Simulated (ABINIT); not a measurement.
# TlBr (Pm-3m): G0W0 with ABINIT, start to end, part 2 of 3

How does a plane-wave GW calculation on TlBr (Pm-3m) run from the first input to the gap?

ABINIT 10.8.3; PBE and many-body steps on it, plane waves. Known limits of the many-body steps: not at the basis limit; no spin-orbit coupling; coarse k mesh.

So far. Step 2 (Ground state): The gap is direct, at (0.500, 0.000, 0.000).

## Step 3: Bands along the symmetry lines

Level of this step: DFT, PBE, plane waves, norm-conserving pseudopotentials (ABINIT).

Levels along a band path, at the cheap level, show where the edges lie and whether the meshes to come will hold them.

Contents of run.abi:

```
acell 3*1.0 Angstrom
rprim 
  3.980000000000 0.000000000000 0.000000000000
  0.000000000000 3.980000000000 0.000000000000
  0.000000000000 0.000000000000 3.980000000000
ntypat 2
znucl 81 35
natom 2
typat 1 2
xred 
  0.000000000000 0.000000000000 0.000000000000
  0.500000000000 0.500000000000 0.500000000000
pp_dirpath "pseudos"
pseudos "Tl.upf, Br.upf"
ecut 34
iscf -2
irdden 1
kptopt 0
nkpt 50
kpt 
  0.00000000 0.00000000 0.00000000
  0.00000000 0.06250000 0.00000000
  0.00000000 0.12500000 0.00000000
  0.00000000 0.18750000 0.00000000
  0.00000000 0.25000000 0.00000000
  0.00000000 0.31250000 0.00000000
  0.00000000 0.37500000 0.00000000
  0.00000000 0.43750000 0.00000000
  0.00000000 0.50000000 0.00000000
  0.06250000 0.50000000 0.00000000
  0.12500000 0.50000000 0.00000000
  0.18750000 0.50000000 0.00000000
  0.25000000 0.50000000 0.00000000
  0.31250000 0.50000000 0.00000000
  0.37500000 0.50000000 0.00000000
  0.43750000 0.50000000 0.00000000
  0.50000000 0.50000000 0.00000000
  0.43750000 0.43750000 0.00000000
  0.37500000 0.37500000 0.00000000
  0.31250000 0.31250000 0.00000000
  0.25000000 0.25000000 0.00000000
  0.18750000 0.18750000 0.00000000
  0.12500000 0.12500000 0.00000000
  0.06250000 0.06250000 0.00000000
  0.00000000 0.00000000 0.00000000
  0.06250000 0.06250000 0.06250000
  0.12500000 0.12500000 0.12500000
  0.18750000 0.18750000 0.18750000
  0.25000000 0.25000000 0.25000000
  0.31250000 0.31250000 0.31250000
  0.37500000 0.37500000 0.37500000
  0.43750000 0.43750000 0.43750000
  0.50000000 0.50000000 0.50000000
  0.43750000 0.50000000 0.43750000
  0.37500000 0.50000000 0.37500000
  0.31250000 0.50000000 0.31250000
  0.25000000 0.50000000 0.25000000
  0.18750000 0.50000000 0.18750000
  0.12500000 0.50000000 0.12500000
  0.06250000 0.50000000 0.06250000
  0.00000000 0.50000000 0.00000000
  0.50000000 0.50000000 0.50000000
  0.50000000 0.50000000 0.43750000
  0.50000000 0.50000000 0.37500000
  0.50000000 0.50000000 0.31250000
  0.50000000 0.50000000 0.25000000
  0.50000000 0.50000000 0.18750000
  0.50000000 0.50000000 0.12500000
  0.50000000 0.50000000 0.06250000
  0.50000000 0.50000000 0.00000000
istwfk *1
nband 26
nbdbuf 2
tolwfr 1e-08
nstep 40
prtwf 0
prtvol 0
indata_prefix "in"
outdata_prefix "out"
tmpdata_prefix "tmp"
```

Run with:

```bash
$ OMP_NUM_THREADS=1 mpirun -n 8 abinit run.abi > log
```

Numbers of over 12 decimals in the logs are rounded to 6 here.

What it wrote:

```text
.Version 10.8.3 of ABINIT. v10.8.2 released Aug 2026.

 Symmetries : space group Pm -3 m (#221); Bravais cP (primitive cubic)
[... echo of the input left out ...]
== DATASET  1 ==================================================================
-   mpi_nproc: 8, omp_nthreads: 1 (-1 if OMP is not activated)

--- !DatasetInfo
iteration_state: {dtset: 1, }
dimensions: {natom: 2, nkpt: 50, mband: 26, nsppol: 1, nspinor: 1, nspden: 1, mpw: 4068, }
cutoff_energies: {ecut:  34.0, pawecutdg:  -1.0, }
electrons: {nelect:   3.80000000E+01, charge:   0.00000000E+00, occopt:   1.00000000E+00, tsmear:   1.00000000E-02, }

 Real(R)+Recip(G) space primitive vectors, cartesian coordinates (Bohr,Bohr^-1):
 R(1)=  7.5211100  0.0000000  0.0000000  G(1)=  0.1329591  0.0000000  0.0000000
 R(2)=  0.0000000  7.5211100  0.0000000  G(2)=  0.0000000  0.1329591  0.0000000
 R(3)=  0.0000000  0.0000000  7.5211100  G(3)=  0.0000000  0.0000000  0.1329591
 Unit cell volume ucvol=  4.2544735E+02 bohr^3
 Angles (23,13,12)=  9.00000000E+01  9.00000000E+01  9.00000000E+01 degrees

 getcut: wavevector=  0.0000  0.0000  0.0000  ngfft=  40  40  40
         ecut(hartree)=     34.000   => boxcut(ratio)=   2.02616

--- Pseudopotential description ------------------------------------------------
- Tl Generated using ONCVPSP code by D. R. Hamann
- 81.00000  21.00000  220201                  znucl, zion, pspdat
12 -101130 3 -1 2026                          pspcod,pspxc,lmax,lloc,mmax
     nproj     2     2     2     1
  pspatm : epsatm=   25.91746799
         --- l  ekb(1:nproj) -->
             0   15.652818    1.765788
             1    7.550351    1.235040
             2    3.870454    0.539641
             3    7.670230
 pspatm: atomic psp has been read  and splines computed

- Br Generated using ONCVPSP code by D. R. Hamann
- 35.00000  17.00000  171031                  znucl, zion, pspdat
12 -101130 2 -1 1098                          pspcod,pspxc,lmax,lloc,mmax
     nproj     2     2     2     0
  pspatm : epsatm=   32.00824270
         --- l  ekb(1:nproj) -->
[...]
pspatm: atomic psp has been read  and splines computed

--------------------------------------------------------------------------------

================================================================================
 prteigrs : about to open file out_EIG
 Non-SCF case, kpt    1 (  0.00000  0.00000  0.00000), residuals and eigenvalues=
  5.05E-09  2.85E-09  3.17E-09  7.59E-09  2.13E-09  4.49E-09  7.16E-09  1.18E-09
  4.45E-09  5.03E-09  1.44E-09  5.18E-09  4.48E-09  7.27E-09  4.97E-09  3.92E-09
  2.69E-09  4.78E-09  9.86E-09  4.32E-09  8.67E-09  3.03E-09  7.12E-09  6.64E-09
  1.83E-06  5.19E-07
 -4.4699E+00 -2.4528E+00 -2.4528E+00 -2.4528E+00 -2.0452E+00 -2.0452E+00
 -2.0452E+00 -2.0452E+00 -2.0452E+00 -3.6422E-01 -2.3094E-01 -2.3094E-01
 -2.2448E-01 -2.2448E-01 -2.2448E-01 -3.0160E-02  9.2786E-02  9.2786E-02
[...]
5.5074E-01  6.3585E-01
 Non-SCF case, kpt    2 (  0.00000  0.06250  0.00000), residuals and eigenvalues=
[...]
Non-SCF case, kpt    3 (  0.00000  0.12500  0.00000), residuals and eigenvalues=
[...]
Non-SCF case, kpt   49 (  0.50000  0.50000  0.06250), residuals and eigenvalues=
[...]
Non-SCF case, kpt   50 (  0.50000  0.50000  0.00000), residuals and eigenvalues=
[...]
-2.2607E-01 -2.2462E-01 -2.2258E-01  2.9607E-03  3.3068E-02  3.3068E-02
  1.1421E-01  3.1966E-01  3.1966E-01  4.1216E-01  4.2356E-01  5.2094E-01
[...]
--- !ResultsGS
iteration_state: {dtset: 1, }
comment   : Summary of ground state results
lattice_vectors:
- [  7.5211100,   0.0000000,   0.0000000, ]
- [  0.0000000,   7.5211100,   0.0000000, ]
- [  0.0000000,   0.0000000,   7.5211100, ]
lattice_lengths: [   7.52111,    7.52111,    7.52111, ]
lattice_angles: [ 90.000,  90.000,  90.000, ] # degrees, (23, 13, 12)
lattice_volume:   4.2544735E+02
convergence: {deltae:  0.000E+00, res2:  0.000E+00, residm:  9.991E-09, diffor:  0.000E+00, }
etotal    :  -3.26493467E+02
entropy   :   0.00000000E+00
fermie    :   1.40602578E-01
cartesian_stress_tensor: null
pressure_GPa: null
xred      :
- [  0.0000E+00,   0.0000E+00,   0.0000E+00, Tl]
- [  5.0000E-01,   5.0000E-01,   5.0000E-01, Br]
cartesian_forces: null
force_length_stats: {min: null, max: null, mean: null, }

 Integrated electronic density in atomic spheres:
 ------------------------------------------------
 Atom  Sphere_radius  Integrated_density
[...]
================================================================================

 ----iterations are completed or convergence reached----

 Mean square residual over all n,k,spin=   52.140E-10; max=  99.907E-10
 reduced coordinates (array xred) for    2 atoms
       0.000000000000      0.000000000000      0.000000000000
       0.500000000000      0.500000000000      0.500000000000

 cartesian coordinates (angstrom) at end:
    1      0.000000     0.000000     0.000000
    2      1.990000     1.990000     1.990000
 length scales=  1.889726125908  1.889726125908  1.889726125908 bohr
              =  1.000000000000  1.000000000000  1.000000000000 angstroms
 prteigrs : about to open file out_EIG
 Eigenvalues (hartree) for nkpt=  50  k points:
 kpt#   1, nband= 26, wtk=  1.00000, kpt=  0.0000  0.0000  0.0000 (reduced coord)
[...]
kpt#   2, nband= 26, wtk=  1.00000, kpt=  0.0000  0.0625  0.0000 (reduced coord)
[...]
kpt#   3, nband= 26, wtk=  1.00000, kpt=  0.0000  0.1250  0.0000 (reduced coord)
[...]
kpt#  49, nband= 26, wtk=  1.00000, kpt=  0.5000  0.5000  0.0625 (reduced coord)
[...]
0.53178    0.54035
 kpt#  50, nband= 26, wtk=  1.00000, kpt=  0.5000  0.5000  0.0000 (reduced coord)
[...]
-2.04516   -0.35139   -0.22828   -0.22607   -0.22607   -0.22462   -0.22258    0.00296
   0.03307    0.03307    0.11421    0.31966    0.31966    0.41216    0.42356    0.52094
   0.52729    0.52729

== END DATASET(S) ==============================================================
================================================================================

 -outvars: echo values of variables after computation  --------
            nband          26
             nkpt          50
          spgroup         221
 [... the other variables as echoed above ...]

 Calculation completed.
```

It took 21 s on 8 MPI ranks of Intel Xeon Platinum 8259CL at 2.50GHz (Skylake/Cascade Lake), shared host; peak memory 0.61 GiB; 2.7 min of CPU time.

This step gave:

```yaml
gap: 1.863 eV
k_of_the_valence_top: 0, 0.5, 0
k_of_the_conduction_bottom: 0, 0.5, 0
least_direct_gap: 1.863 eV
```

The gap is 1.863 eV, as in the run before at this level.

Electronic bands along the path, in eV, zero at the top of the highest filled band:

```csv
point,band 16,band 17,band 18,band 19,band 20,band 21,band 22,band 23
Γ,-4.65,-1.30,-1.30,-1.30,7.02,7.02,7.23,7.23
halfway,-5.10,-1.07,-1.07,-0.92,4.08,6.49,6.49,7.40
X,-5.53,-0.80,-0.80,0.00,1.86,5.77,5.77,8.02
halfway,-4.99,-2.10,-1.12,-0.76,3.40,5.11,6.39,8.68
M,-3.75,-2.93,-2.93,-0.72,4.87,4.87,7.39,7.70
halfway,-4.98,-2.18,-0.92,-0.37,3.63,5.45,6.50,8.65
Γ,-4.65,-1.30,-1.30,-1.30,7.02,7.02,7.23,7.23
halfway,-4.73,-1.84,-1.84,-0.57,4.45,4.45,4.91,9.99
R,-2.75,-1.92,-1.92,-1.92,2.15,2.15,2.15,12.81
halfway,-4.47,-2.07,-1.43,-1.39,3.49,3.64,5.83,9.76
X,-5.53,-0.80,-0.80,0.00,1.86,5.77,5.77,8.02
jump to R,-2.75,-1.92,-1.92,-1.92,2.15,2.15,2.15,12.81
halfway,-3.34,-2.49,-2.49,-1.38,3.42,3.42,4.13,9.71
M,-3.75,-2.93,-2.93,-0.72,4.87,4.87,7.39,7.70
```

The electronic bands as a text plot (rows in eV, shown from -8.0 to 7.2 only):

```
    6.9 |+++         +  +++   +++++                             +
    6.3 |+  +++    ++      +++ +++ +++               ++++      +
    5.6 | +    ++++         ++++                    +   ++
    5.0 |  +       +++++++++         ++++++           ++      + +
    4.4 |   +        +  ++    +         ++        ++ +       + +
    3.7 |                 ++++            +++    +  +         +
    3.1 |    +     ++                      ++    +++ +++    ++
    2.5 |     +   +                          +  ++      + ++
    1.8 |      +++                            ++         +
    1.2 |
    0.6 |
   -0.1 |      ****         **        **                **
   -0.7 |   ********************     *  **           *****     **
   -1.3 |****     * *     *   ********    *       ******    ***
   -2.0 |          ***      ***       ****************    **
   -2.6 |            ** ****                  ***         * *****
   -3.2 |              *                     *   *         ****
   -3.9 |             ****                 **     **           **
   -4.5 |**          *    *     *****   ***         *
   -5.1 |  ****   ***      *****     ***             ***
   -5.8 |      ***                                      **
   -6.4 |
   -7.0 |
   -7.7 |
         Γ      X      M          Γ            R        X|R     M
```

## Step 4: Empty states on the mesh, 4×4×4 mesh, 192 bands

The sums over transitions need many empty states on a uniform mesh; this step solves for them.

Contents of run.abi:

```
acell 3*1.0 Angstrom
rprim 
  3.980000000000 0.000000000000 0.000000000000
  0.000000000000 3.980000000000 0.000000000000
  0.000000000000 0.000000000000 3.980000000000
ntypat 2
znucl 81 35
natom 2
typat 1 2
xred 
  0.000000000000 0.000000000000 0.000000000000
  0.500000000000 0.500000000000 0.500000000000
pp_dirpath "pseudos"
pseudos "Tl.upf, Br.upf"
ecut 34
ngkpt 4 4 4
nshiftk 1
shiftk 0 0 0
kptopt 1
chksymbreak 0
irdden 1
istwfk *1
nband 192
prtvol 0
optdriver 6
gwr_task "HDIAGO"
paral_kgb 0
occopt 1
indata_prefix "in"
outdata_prefix "out"
tmpdata_prefix "tmp"
```

What it wrote:

```text
[banner, memory and clock lines left out]
.Version 10.8.3 of ABINIT. v10.8.2 released Aug 2026.

 Symmetries : space group Pm -3 m (#221); Bravais cP (primitive cubic)
[... echo of the input left out ...]
== DATASET  1 ==================================================================
-   mpi_nproc: 8, omp_nthreads: 1 (-1 if OMP is not activated)

--- !DatasetInfo
iteration_state: {dtset: 1, }
dimensions: {natom: 2, nkpt: 10, mband: 192, nsppol: 1, nspinor: 1, nspden: 1, mpw: 4068, }
cutoff_energies: {ecut:  34.0, pawecutdg:  -1.0, }
electrons: {nelect:   3.80000000E+01, charge:   0.00000000E+00, occopt:   1.00000000E+00, tsmear:   1.00000000E-02, }

.Using double precision arithmetic; gwpc =  8

- Reading GS density from: in_DEN

--- Pseudopotential description ------------------------------------------------
- Tl Generated using ONCVPSP code by D. R. Hamann
- 81.00000  21.00000  220201                  znucl, zion, pspdat
12 -101130 3 -1 2026                          pspcod,pspxc,lmax,lloc,mmax
     nproj     2     2     2     1
  pspatm : epsatm=   25.91746799
         --- l  ekb(1:nproj) -->
             0   15.652818    1.765788
             1    7.550351    1.235040
             2    3.870454    0.539641
             3    7.670230
 pspatm: atomic psp has been read  and splines computed

- Br Generated using ONCVPSP code by D. R. Hamann
- 35.00000  17.00000  171031                  znucl, zion, pspdat
12 -101130 2 -1 1098                          pspcod,pspxc,lmax,lloc,mmax
     nproj     2     2     2     0
  pspatm : epsatm=   32.00824270
         --- l  ekb(1:nproj) -->
             0    8.479780    0.885943
             1    5.489786    0.992404
             2   -9.090900   -4.055053
 pspatm: atomic psp has been read  and splines computed

   2.20117701E+03                                ecore*ucvol(ha*bohr**3)

 Total charge density [el/Bohr^3]
)     Maximum=    2.4070E+00  at reduced coord.    0.5250    0.5500    0.5750
)     Minimum=    7.9497E-04  at reduced coord.    0.5000    0.5000    0.5000
   Integrated=    3.8000E+01

 === KS gaps after direct diagonalization ===
 Direct band gap semiconductor
 Fundamental gap:     1.862 (eV)
   VBM:     3.826 (eV) at k: [ 5.0000E-01,  0.0000E+00,  0.0000E+00]
   CBM:     5.688 (eV) at k: [ 5.0000E-01,  0.0000E+00,  0.0000E+00]
 Direct gap:         1.862 (eV) at k: [ 5.0000E-01,  0.0000E+00,  0.0000E+00]

== END DATASET(S) ==============================================================

 -outvars: echo values of variables after computation  --------
           etotal      0.0000000000E+00
            nband         192
             nkpt          10
          spgroup         221
 [... the other variables as echoed above ...]

 Calculation completed.
```

Run time: 1.7 min. Hardware: 8 MPI ranks; peak memory 7.5 GiB.

Numbers from this step:

```
gap                                                           : 1.862 eV
k of the valence top                                          : 0.5, 0, 0
k of the conduction bottom                                    : 0.5, 0, 0
least direct gap                                              : 1.862 eV
k points computed                                             : 10
lowest point of the top converged band, above the valence top : 101.0190 eV
```

On this mesh the gap is 1.862 eV.

## Step 5: Screening, 4×4×4 mesh, 184 bands, screening to 163.3 eV

The RPA dielectric matrix is built and inverted for each q.

This step: RPA screening on PBE, plane waves, norm-conserving pseudopotentials.

run.abi: that of step 4 with these lines changed.

```diff
@@ -20,10 +20,11 @@
 chksymbreak 0
-irdden 1
 istwfk *1
-nband 192
-prtvol 0
-optdriver 6
-gwr_task "HDIAGO"
-paral_kgb 0
 occopt 1
+irdwfk 1
+optdriver 3
+nband 184
+ecuteps 6
+inclvkb 2
+awtr 1
+symchi 1
 indata_prefix "in"
```

What it wrote:

```text
.Version 10.8.3 of ABINIT. v10.8.2 released Aug 2026.

 Symmetries : space group Pm -3 m (#221); Bravais cP (primitive cubic)
[... echo of the input left out ...]
== DATASET  1 ==================================================================
-   mpi_nproc: 8, omp_nthreads: 1 (-1 if OMP is not activated)

--- !DatasetInfo
iteration_state: {dtset: 1, }
dimensions: {natom: 2, nkpt: 10, mband: 184, nsppol: 1, nspinor: 1, nspden: 1, mpw: 4068, }
cutoff_energies: {ecut:  34.0, pawecutdg:  -1.0, }
electrons: {nelect:   3.80000000E+01, charge:   0.00000000E+00, occopt:   1.00000000E+00, tsmear:   1.00000000E-02, }

 SCREENING: Calculation of the susceptibility and dielectric matrices

 Based on a program developped by R.W. Godby, V. Olevano, G. Onida, and L. Reining.
 Incorporated in ABINIT by V. Olevano, G.-M. Rignanese, and M. Torrent.
.Using double precision arithmetic ; gwpc =  8

[... cell and pseudopotentials left out ...]
--------------------------------------------------------------------------------

 ==== K-mesh for the wavefunctions ====
 Number of points in the irreducible wedge :    10
[... list of points left out ...]
 Together with 48 symmetry operations and time-reversal symmetry
 yields    64 points in the full Brillouin Zone.

 ==== Q-mesh for the screening function ====
 Number of points in the irreducible wedge :    10
[... list of points left out ...]
 Together with 48 symmetry operations and time-reversal symmetry
 yields    64 points in the full Brillouin Zone.

 setmesh: FFT mesh size selected  =    27x   27x   27
          total number of points  =        19683

 vcoul_init : cutoff-mode = AUXILIARY_FUNCTION
 q-points for optical limit:   1
     1)      0.000010    0.000020    0.000030

- screening: taking advantage of time-reversal symmetry
- Maximum band index for partially occupied states nbvw = 19
- Remaining bands to be divided among processors   nbcw = 165
- Number of bands treated by each node ~20

 Number of electrons calculated from density =   38.0000; Expected =   38.0000
 average of density, n =  0.089318
 r_s =    1.3878
 omega_plasma =   28.8287 [eV]

 calculating chi0 at frequencies [eV] :
  1    0.000000E+00    0.000000E+00
  2    0.000000E+00    2.882866E+01

--------------------------------------------------------------------------------
  q-point number  1        q = ( 0.000000, 0.000000, 0.000000) [r.l.u.]
--------------------------------------------------------------------------------
[... chi0 elements left out ...]
 For q-point:  0.000010 0.000020 0.000030
  dielectric constant =   6.5233
  dielectric constant without local fields =   7.5475

  Average fulfillment of the sum rule on Im[epsilon] for q-point    1 :     77.94  [%]
[... wings left out ...]
  q-point number  2        q = ( 0.250000, 0.000000, 0.000000) [r.l.u.]
--------------------------------------------------------------------------------
[... chi0 elements left out ...]
  Average fulfillment of the sum rule on Im[epsilon] for q-point    2 :     89.58  [%]

 [... 8 further q-points ...]
```

It took 86 s on 8 MPI ranks; peak memory 2 GiB.

This step gave:

* ε∞ with local fields, on this mesh, along the program's q direction: 6.523
* the same without local fields: 7.548
* plasma frequency: 28.83 eV
* plane waves in the screening matrix: 305

Local fields lower ε∞ by 14 %. On a Γ-centred mesh this coarse the value itself is usually too large, while a short band sum pulls it down.

(Continued in part 3 of 3.)

[Paths, hosts, dates, memory and timing lines, banners, echoed tables and standing remarks are left out of the program output.]

[Logs are printed without paths, hosts, clocks, repeated set-up lines and the standing remarks that a program may print on its own settings, such as how far it seeks lower states.]

[Runs of the session that timed out or met a known fault of the program may be left out.]

[Hosts, paths, dates, database ids (printed as entryN), source tags and the programs' standing remarks are cut or masked in the printed files.]

[G0W0 gaps are taken among the corrected bands and points alone; a level outside them can change the order at an edge.]

[Where the unnamed code stands beside ABINIT at settings called matched, ABINIT's density can come from a denser mesh and the files from another edition; pairs whose starting gaps differed by over 0.03 eV were left out, so agreement reads better than it is.]
